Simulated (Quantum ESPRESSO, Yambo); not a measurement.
BN (Qingsongite), treated twice.

```
B N
1.0
     0.00000    1.80750    1.80750
     1.80750    0.00000    1.80750
     1.80750    1.80750    0.00000
B N
1 1
Direct
  0.00000 0.00000 0.00000
  0.25000 0.25000 0.25000
```

The cell and positions come from the Crystallography Open Database and are kept as given unless a step says otherwise.

The first (Yambo, G0W0 on PBE, norm-conserving files, 10×10×10 mesh, 60 bands, screening to 231.3 eV, Godby-Needs plasmon pole) moved the gap on the mesh from 4.53 eV to 5.99 eV.

Question: What gap does the second give (Yambo, one-shot COHSEX on PBE, norm-conserving files, 10×10×10 mesh, 60 bands, screening to 231.3 eV, static)?

7.50 eV, that is +1.51 eV from the first. The static limit lacks the factor Z and usually overshoots.

In the one-shot COHSEX run levels were corrected at 2 k points alone, so a gap called «on the mesh» is the least over those, and an edge elsewhere would be missed.

Wall times in the study that this comes from, which may hold more runs than are used here (PBE, BN, 2 atoms, k-mesh 10×10×10, cutoff 72 Ry), all on 8 MPI ranks of Arm Neoverse V1, shared host:

| program | run | bands | wall time |
| --- | --- | --- | --- |
| Quantum ESPRESSO's pw.x | SCF | – | 1.6 s |
| Quantum ESPRESSO's pw.x | states at fixed density | 143 | 12 s |

Each time is that of one step. Some steps read the files of earlier runs, which need not all be listed here.

[Paths, hosts, dates, memory and timing lines, banners, echoed tables and standing remarks are left out of the program output.]

[Logs are printed without paths, hosts, clocks, repeated set-up lines and the standing remarks that a program may print on its own settings, such as how far it seeks lower states.]

[Runs of the session that timed out or met a known fault of the program may be left out.]

[Hosts, paths, dates, database ids (printed as entryN), source tags and the programs' standing remarks are cut or masked in the printed files.]

[This study's Quantum ESPRESSO runs used version 7.5.]
